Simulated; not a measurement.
## NiS (model structure): convergence and level of theory in optics

Aim: to see which settings the spectrum of NiS (model structure) depends on, and what each costs. The cell was made here by substitution or stacking, whether or not such a phase is known.

Method: DFT, PBE+U, plane-wave PAW, default files, scalar-relativistic, independent-particle optical response without local fields.

Report form: the programs' logs are mostly left out.

In doubt: warnings of the run leave room for a lower electronic state (step 2), so energies may not be the lowest and differences between runs may mislead.

**1. The structure**

The cell holds 4 atoms: 2 Ni and 2 S. Cell: a = 3.474 Å, b = 3.474 Å, c = 29.222 Å, α = 90.0°, β = 90.0°, γ = 90.0°. All Se replaced by S in a single layer of NiSe. Vacuum lies along c. The height across the vacuum is the one that the program set for its solve, not the one typed.

Coordinates:

```cif
data_structure
_symmetry_space_group_name_H-M 'P 1'
_symmetry_Int_Tables_number 1
_cell_length_a 3.4740
_cell_length_b 3.4740
_cell_length_c 29.2220
_cell_angle_alpha 90.000
_cell_angle_beta 90.000
_cell_angle_gamma 90.000
_cell_volume 352.68
loop_
_atom_site_label
_atom_site_type_symbol
_atom_site_fract_x
_atom_site_fract_y
_atom_site_fract_z
_atom_site_occupancy
Ni1 Ni 0.50000 0.00000 0.32287 1
Ni2 Ni 0.00000 0.50000 0.32287 1
S3 S 0.00000 0.00000 0.36926 1
S4 S 0.50000 0.50000 0.27648 1
```

**2. Relaxation**

The structure was built or cut out here, so it is relaxed before any spectrum is computed.

This step: DFT, PBE+U, plane-wave PAW, default files, scalar-relativistic, relaxation.

Input file input.yaml:

```yaml
crystal:
  lattice:
    - [3.47404724, 0.0, 0.0]
    - [0.0, 3.47404724, 0.0]
    - [0.0, 0.0, 18.86977547]
  atoms:
    - { symbol: Ni, position: [0.5, 0.0, 0.5], spin: 1.0 }
    - { symbol: Ni, position: [0.0, 0.5, 0.5], spin: 1.0 }
    - { symbol: S, position: [0.0, 0.0, 0.57183437] }
    - { symbol: S, position: [0.5, 0.5, 0.42816563] }
  periodic: [true, true, false]
magnetization:
  spin_polarized: true
kpoints:
  mp_grid: { grid: [8, 8, 1] }
scf:
  occupations: { method: fermi_dirac, width: 0.05 }
hamiltonian:
  xc: pbe
  pseudopotentials: { kind: paw }
  hubbard: [{ species: Ni, l: d, u_eff: 6.2 }]
output:
  forces: true
  stress: true
relax:
  f_tol: 0.02
  max_steps: 50
  cell: {}
```

The run is started by

```bash
$ dft run input.yaml --threads 4 --pin off --max-ram 8192MiB --backend cpu --events-out ev --progress --plain --runs-dir out
```

The job ended after 84 s (4 threads of AMD EPYC 9R45, shared host; peak memory 1.7 GiB; 5.4 min of CPU time).

With the open boundary the program solves in a cell lengthened to 29.2 Å along the normal; volumes below are of that cell.

The steps of the relaxation:

| step | energy less that of the first step (eV) | largest force component (eV/Å) | volume (Å³) |
| --- | --- | --- | --- |
| 1 | 0.0000 | 0.6272 | 352.68 |
| 2 | -0.1615 | 0.3151 | 367.98 |
| 3 | -0.3445 | 0.0838 | 403.95 |
| 4 | -0.4282 | 0.4487 | 428.51 |
| 5 | -0.4758 | 0.0024 | 451.83 |
| 6 | -0.4778 | 0.0134 | 446.13 |
| 7* | -0.5094 | 0.0216 | 446.13 |
| 8 | -0.5187 | 0.0052 | 456.22 |
| 9 | -0.5204 | 0.0047 | 463.20 |
| 10* | -0.5211 | 0.0048 | 463.20 |
| 11 | -0.9866 | 0.2348 | 463.20 |
| 12 | -0.9971 | 0.1390 | 458.93 |
| 13 | -1.0044 | 0.0064 | 450.27 |
| 14 | -1.0045 | 0.0031 | 449.29 |
| 15* | -1.0038 | 0.0031 | 449.29 |
| 15* | -1.0038 | 0.0031 | 449.29 |

Relaxation steps marked * repeat the geometry before them on a plane-wave basis chosen anew for their cell, so energy and pressure can jump there.

| cell as run | before | after | change |
| --- | --- | --- | --- |
| a (Å) | 3.474 | 3.921 | +12.9 % |
| b (Å) | 3.474 | 3.921 | +12.9 % |

The atoms that moved most (Å, along periodic axes as changes of fractional coordinates times the final cell, across vacuum about the mean position):

| atom | dx | dy | dz | length |
| --- | --- | --- | --- | --- |
| S4 | 0.000 | 0.000 | 0.136 | 0.136 |
| S3 | 0.000 | 0.000 | -0.136 | 0.136 |

Final coordinates:

```xyz
4
Lattice="3.9211 0.0000 0.0000 0.0000 3.9211 0.0000 0.0000 0.0000 29.2220" Properties=species:S:1:pos:R:3
Ni    1.9606    0.0000    9.4349
Ni    0.0000    1.9606    9.4349
S     0.0000    0.0000   10.6540
S     1.9606    1.9606    8.2158
```

The relaxation ends with a largest force component of 0.0031 eV/Å.

**3. Spectrum**

The spectrum is a sum over vertical transitions between filled and empty bands at the fixed density, so many empty bands are needed.

This step: DFT, PBE+U, plane-wave PAW, default files, scalar-relativistic, independent-particle optical response without local fields.

input.yaml, the sections that differ from step 2:

```yaml
crystal:
  lattice:
    - [3.9211025506, 0.0, 0.0]
    - [0.0, 3.9211025506, 0.0]
    - [0.0, 0.0, 17.44]
  atoms:
    - { symbol: Ni, position: [0.5, 0.0, 0.5], spin: 1.0 }
    - { symbol: Ni, position: [0.0, 0.5, 0.5], spin: 1.0 }
    - { symbol: S, position: [0.0, 0.0, 0.5699023978] }
    - { symbol: S, position: [0.5, 0.5, 0.4300976022] }
kpoints:
  mp_grid: { grid: [9, 9, 1] }
output:
  optics:
    e_range: [0, 15]
    de: 0.05
    sigma: 0.1
    drude_damping: 0.1
    nscf_kmesh: { grid: [16, 16, 1] }
    bands: { spectra_wanted_up_to: 15 }
# magnetization, scf, hamiltonian: as in step 2
# relax: removed
```

It took 49 s on 4 threads; peak memory 2.7 GiB.

Read-outs, printed or worked out from the files:

* magnetization: 1.921 μB
* absolute magnetization: 2.083 μB
* site moments: 0.9175, 0.9175, -0.005202, -0.005202 μB
* strongest absorbance peak: 9.573 eV
* peak absorbance: 13.37 %
* bands summed: 80
* spectra valid up to: 21.22 eV
* program's estimate of the k-sum error in Im epsilon: 0.32 %
* electrons in the f-sum: 18.83

The absorbance of the free sheet, E ∥ x or y has structure finer than the step of the table below, so its rows give means over 0.5 eV, whole bins alone (the curve runs from 0.3 to 15 eV). Peaks (eV: height): 2.45: 4.29, 7.10: 12.0, 9.55: 13.4.

Table of absorbance of the free sheet, E ∥ x or y by photon energy; means over each step:

| photon energy (eV) | absorbance of the free sheet, E ∥ x or y (%) |
| --- | --- |
| 1.0 | 1.48 |
| 1.5 | 0.918 |
| 2.0 | 2.58 |
| 2.5 | 2.95 |
| 3.0 | 0.535 |
| 3.5 | 1.02 |
| 4.0 | 1.62 |
| 4.5 | 2.44 |
| 5.0 | 2.40 |
| 5.5 | 5.51 |
| 6.0 | 6.46 |
| 6.5 | 7.47 |
| 7.0 | 10.3 |
| 7.5 | 9.09 |
| 8.0 | 8.51 |
| 8.5 | 8.99 |
| 9.0 | 11.5 |
| 9.5 | 12.9 |
| 10.0 | 10.9 |
| 10.5 | 8.60 |
| 11.0 | 7.35 |
| 11.5 | 6.31 |
| 12.0 | 4.98 |
| 12.5 | 5.30 |
| 13.0 | 4.72 |
| 13.5 | 3.80 |
| 14.0 | 3.56 |
| 14.5 | 3.90 |

**4. Spin-orbit coupling**

Spin-orbit coupling splits p, d and f bands, most on heavy atoms, and doubles the states to solve for.

This step: DFT, PBE+U, plane-wave PAW, default files, with spin-orbit coupling, independent-particle optical response without local fields.

input.yaml, the sections that differ from step 3:

```yaml
crystal:
  lattice:
    - [3.9211025506, 0.0, 0.0]
    - [0.0, 3.9211025506, 0.0]
    - [0.0, 0.0, 17.44]
  atoms:
    - { symbol: Ni, position: [0.5, 0.0, 0.5], spin: 1.0, spin_axis: [0.0, 0.0, 1.0] }
    - { symbol: Ni, position: [0.0, 0.5, 0.5], spin: 1.0, spin_axis: [0.0, 0.0, 1.0] }
    - { symbol: S, position: [0.0, 0.0, 0.5699023978] }
    - { symbol: S, position: [0.5, 0.5, 0.4300976022] }
magnetization:
  noncollinear: true
  spin_orbit: true
hamiltonian:
  xc: pbe
  pseudopotentials: { kind: paw_fr }
  hubbard: [{ species: Ni, l: d, u_eff: 6.2 }]
# kpoints, scf, output: as in step 3
```

Wall time 4.5 min (4 threads); peak memory 4.9 GiB.

Read-outs, printed or worked out from the files:

```
magnetization                                       : 1.044 μB
absolute magnetization                              : 1.926 μB
strongest absorbance peak                           : 9.689 eV
peak absorbance                                     : 13.34 %
bands summed                                        : 159
spectra valid up to                                 : 21.16 eV
program's estimate of the k-sum error in Im epsilon : 0.06 %
electrons in the f-sum                              : 18.72
```

The absorbance of the free sheet has structure finer than the step of the table below, so its rows give means over 0.5 eV, whole bins alone (the curve runs from 0.3 to 15 eV). Peaks (eV: height): base run 2.45: 4.29, 7.10: 12.0, 9.55: 13.4; spin-orbit coupling 2.35: 3.90, 7.10: 12.3, 9.70: 13.3.

The runs together. Table of absorbance of the free sheet by photon energy; means over each step:

| photon energy (eV) | base run (%) | spin-orbit coupling (%) |
| --- | --- | --- |
| 1.0 | 1.48 | 1.07 |
| 1.5 | 0.918 | 0.853 |
| 2.0 | 2.58 | 2.28 |
| 2.5 | 2.95 | 2.79 |
| 3.0 | 0.535 | 1.18 |
| 3.5 | 1.02 | 1.28 |
| 4.0 | 1.62 | 1.95 |
| 4.5 | 2.44 | 2.82 |
| 5.0 | 2.40 | 2.85 |
| 5.5 | 5.51 | 4.93 |
| 6.0 | 6.46 | 6.15 |
| 6.5 | 7.47 | 7.83 |
| 7.0 | 10.3 | 10.5 |
| 7.5 | 9.09 | 9.88 |
| 8.0 | 8.51 | 9.11 |
| 8.5 | 8.99 | 8.69 |
| 9.0 | 11.5 | 11.3 |
| 9.5 | 12.9 | 12.1 |
| 10.0 | 10.9 | 11.0 |
| 10.5 | 8.60 | 8.72 |
| 11.0 | 7.35 | 7.37 |
| 11.5 | 6.31 | 6.30 |
| 12.0 | 4.98 | 4.89 |
| 12.5 | 5.30 | 4.93 |
| 13.0 | 4.72 | 4.72 |
| 13.5 | 3.80 | 3.98 |
| 14.0 | 3.56 | 3.63 |
| 14.5 | 3.90 | 3.74 |

The strongest peak goes from 9.57 to 9.69 eV, at 5.5 times the base run's time.

**5. Coarser mesh, 6×6×1**

The spectrum is a sum over the zone, so the mesh is the first thing to converge.

This step: DFT, PBE+U, plane-wave PAW, default files, scalar-relativistic, independent-particle optical response without local fields.

Input file input.yaml:

```yaml
crystal:
  lattice:
    - [3.9211025506, 0.0, 0.0]
    - [0.0, 3.9211025506, 0.0]
    - [0.0, 0.0, 17.44]
  atoms:
    - { symbol: Ni, position: [0.5, 0.0, 0.5], spin: 1.0 }
    - { symbol: Ni, position: [0.0, 0.5, 0.5], spin: 1.0 }
    - { symbol: S, position: [0.0, 0.0, 0.5699023978] }
    - { symbol: S, position: [0.5, 0.5, 0.4300976022] }
magnetization:
  spin_polarized: true
kpoints:
  mp_grid: { grid: [9, 9, 1] }
scf:
  occupations: { method: fermi_dirac, width: 0.05 }
hamiltonian:
  xc: pbe
  pseudopotentials: { kind: paw }
  hubbard: [{ species: Ni, l: d, u_eff: 6.2 }]
output:
  optics:
    e_range: [0, 15]
    de: 0.05
    sigma: 0.1
    drude_damping: 0.1
    nscf_kmesh: { grid: [6, 6, 1] }
    bands: { spectra_wanted_up_to: 15 }
```

Elapsed: 18 s, on 4 threads; peak memory 1.7 GiB; 68 s of CPU time.

This step gave:

- magnetization: 1.921 μB
- absolute magnetization: 2.083 μB
- strongest absorbance peak: 9.573 eV
- peak absorbance: 13.38 %
- bands summed: 80
- spectra valid up to: 21.22 eV
- program's estimate of the k-sum error in Im epsilon: 0.12 %
- electrons in the f-sum: 18.83

The runs together. Absorbance of the free sheet against photon energy; read off at these points:

| photon energy (eV) | base run (%) | coarser mesh, 6×6×1 (%) |
| --- | --- | --- |
| 0.500 | 3.62 | 3.63 |
| 0.750 | 2.31 | 2.31 |
| 1.000 | 1.43 | 1.43 |
| 1.250 | 0.929 | 0.930 |
| 1.500 | 0.657 | 0.658 |
| 1.750 | 1.43 | 1.44 |
| 2.000 | 2.65 | 2.66 |
| 2.250 | 3.42 | 3.42 |
| 2.450 | 4.29 | 4.29 |
| 2.500 | 4.08 | 4.08 |
| 2.750 | 0.641 | 0.641 |
| 3.000 | 0.397 | 0.397 |
| 3.250 | 1.05 | 1.05 |
| 3.500 | 0.846 | 0.847 |
| 3.750 | 0.807 | 0.808 |
| 4.000 | 1.64 | 1.64 |
| 4.250 | 2.04 | 2.05 |
| 4.500 | 2.46 | 2.46 |
| 4.750 | 2.61 | 2.62 |
| 5.000 | 2.31 | 2.31 |
| 5.250 | 3.38 | 3.38 |
| 5.500 | 5.88 | 5.88 |
| 5.750 | 6.35 | 6.36 |
| 6.000 | 6.57 | 6.57 |
| 6.250 | 6.73 | 6.73 |
| 6.400 | 8.32 | 8.31 |
| 6.500 | 7.61 | 7.60 |
| 6.750 | 7.32 | 7.32 |
| 7.000 | 11.0 | 11.0 |
| 7.100 | 12.0 | 12.0 |
| 7.250 | 10.9 | 10.9 |
| 7.500 | 8.81 | 8.81 |
| 7.750 | 8.60 | 8.60 |
| 8.000 | 8.19 | 8.18 |
| 8.250 | 8.72 | 8.70 |
| 8.500 | 8.96 | 8.95 |
| 8.750 | 9.74 | 9.73 |
| 9.000 | 12.1 | 12.1 |
| 9.250 | 12.2 | 12.2 |
| 9.500 | 13.2 | 13.2 |
| 9.550 | 13.4 | 13.4 |
| 9.750 | 12.3 | 12.3 |
| 10.000 | 10.4 | 10.4 |
| 10.250 | 9.87 | 9.86 |
| 10.500 | 8.35 | 8.35 |
| 10.750 | 7.87 | 7.86 |
| 11.000 | 7.39 | 7.40 |
| 11.250 | 6.52 | 6.53 |
| 11.500 | 6.53 | 6.53 |
| 11.750 | 5.61 | 5.61 |
| 12.000 | 4.75 | 4.75 |
| 12.250 | 4.90 | 4.90 |
| 12.500 | 5.33 | 5.33 |
| 12.750 | 5.49 | 5.49 |
| 13.000 | 4.59 | 4.59 |
| 13.250 | 4.26 | 4.26 |
| 13.500 | 3.76 | 3.76 |
| 13.750 | 3.58 | 3.58 |
| 14.000 | 3.66 | 3.65 |
| 14.250 | 3.35 | 3.35 |
| 14.500 | 3.78 | 3.78 |
| 14.750 | 4.69 | 4.69 |
| 14.800 | 4.75 | 4.75 |
| 15.000 | 4.21 | 4.21 |

The strongest peak stays at 9.57 eV, in 37 % of the base run's time.

**6. Runs side by side**

Times are for 4 threads of AMD EPYC 9R45, shared host. Results by setting:

| no. | run | strongest absorbance peak (eV) | time | memory (GiB) |
| --- | --- | --- | --- | --- |
| 1 | spectrum | 9.573 | 49 s | 2.7 |
| 2 | spin-orbit coupling | 9.689 | 4.5 min | 4.9 |
| 3 | coarser mesh, 6×6×1 | 9.573 | 18 s | 1.7 |

**7. Outcome**

```json
{
 "strongest absorbance peak": "9.57 eV",
 "peak absorbance": "13.4 %"
}
```

What this shows: In the base run the highest peak of the absorbance, the carriers’ rise at the lowest energies apart, is 13.4 % of normally incident light, at 9.57 eV (E ∥ x, up to 15 eV). The carriers' damping of 0.1 eV is typed, not computed; it shapes the response at the lowest energies. The magnetic state comes from one start and need not be the lowest. In the base run the cell is 17.4 Å high, and the in-plane polarisability is (ε − 1) times that height over 4π; a run in another cell uses its own height. The Fermi-Dirac width of 0.05 eV acts as an electron temperature of 580 K in the carriers' term.

[Logs are printed without paths, hosts, clocks, repeated set-up lines and the standing remarks that a program may print on its own settings, such as how far it seeks lower states.]

[Hosts, paths, dates, database ids (printed as entryN), source tags and the programs' standing remarks are cut or masked in the printed files.]
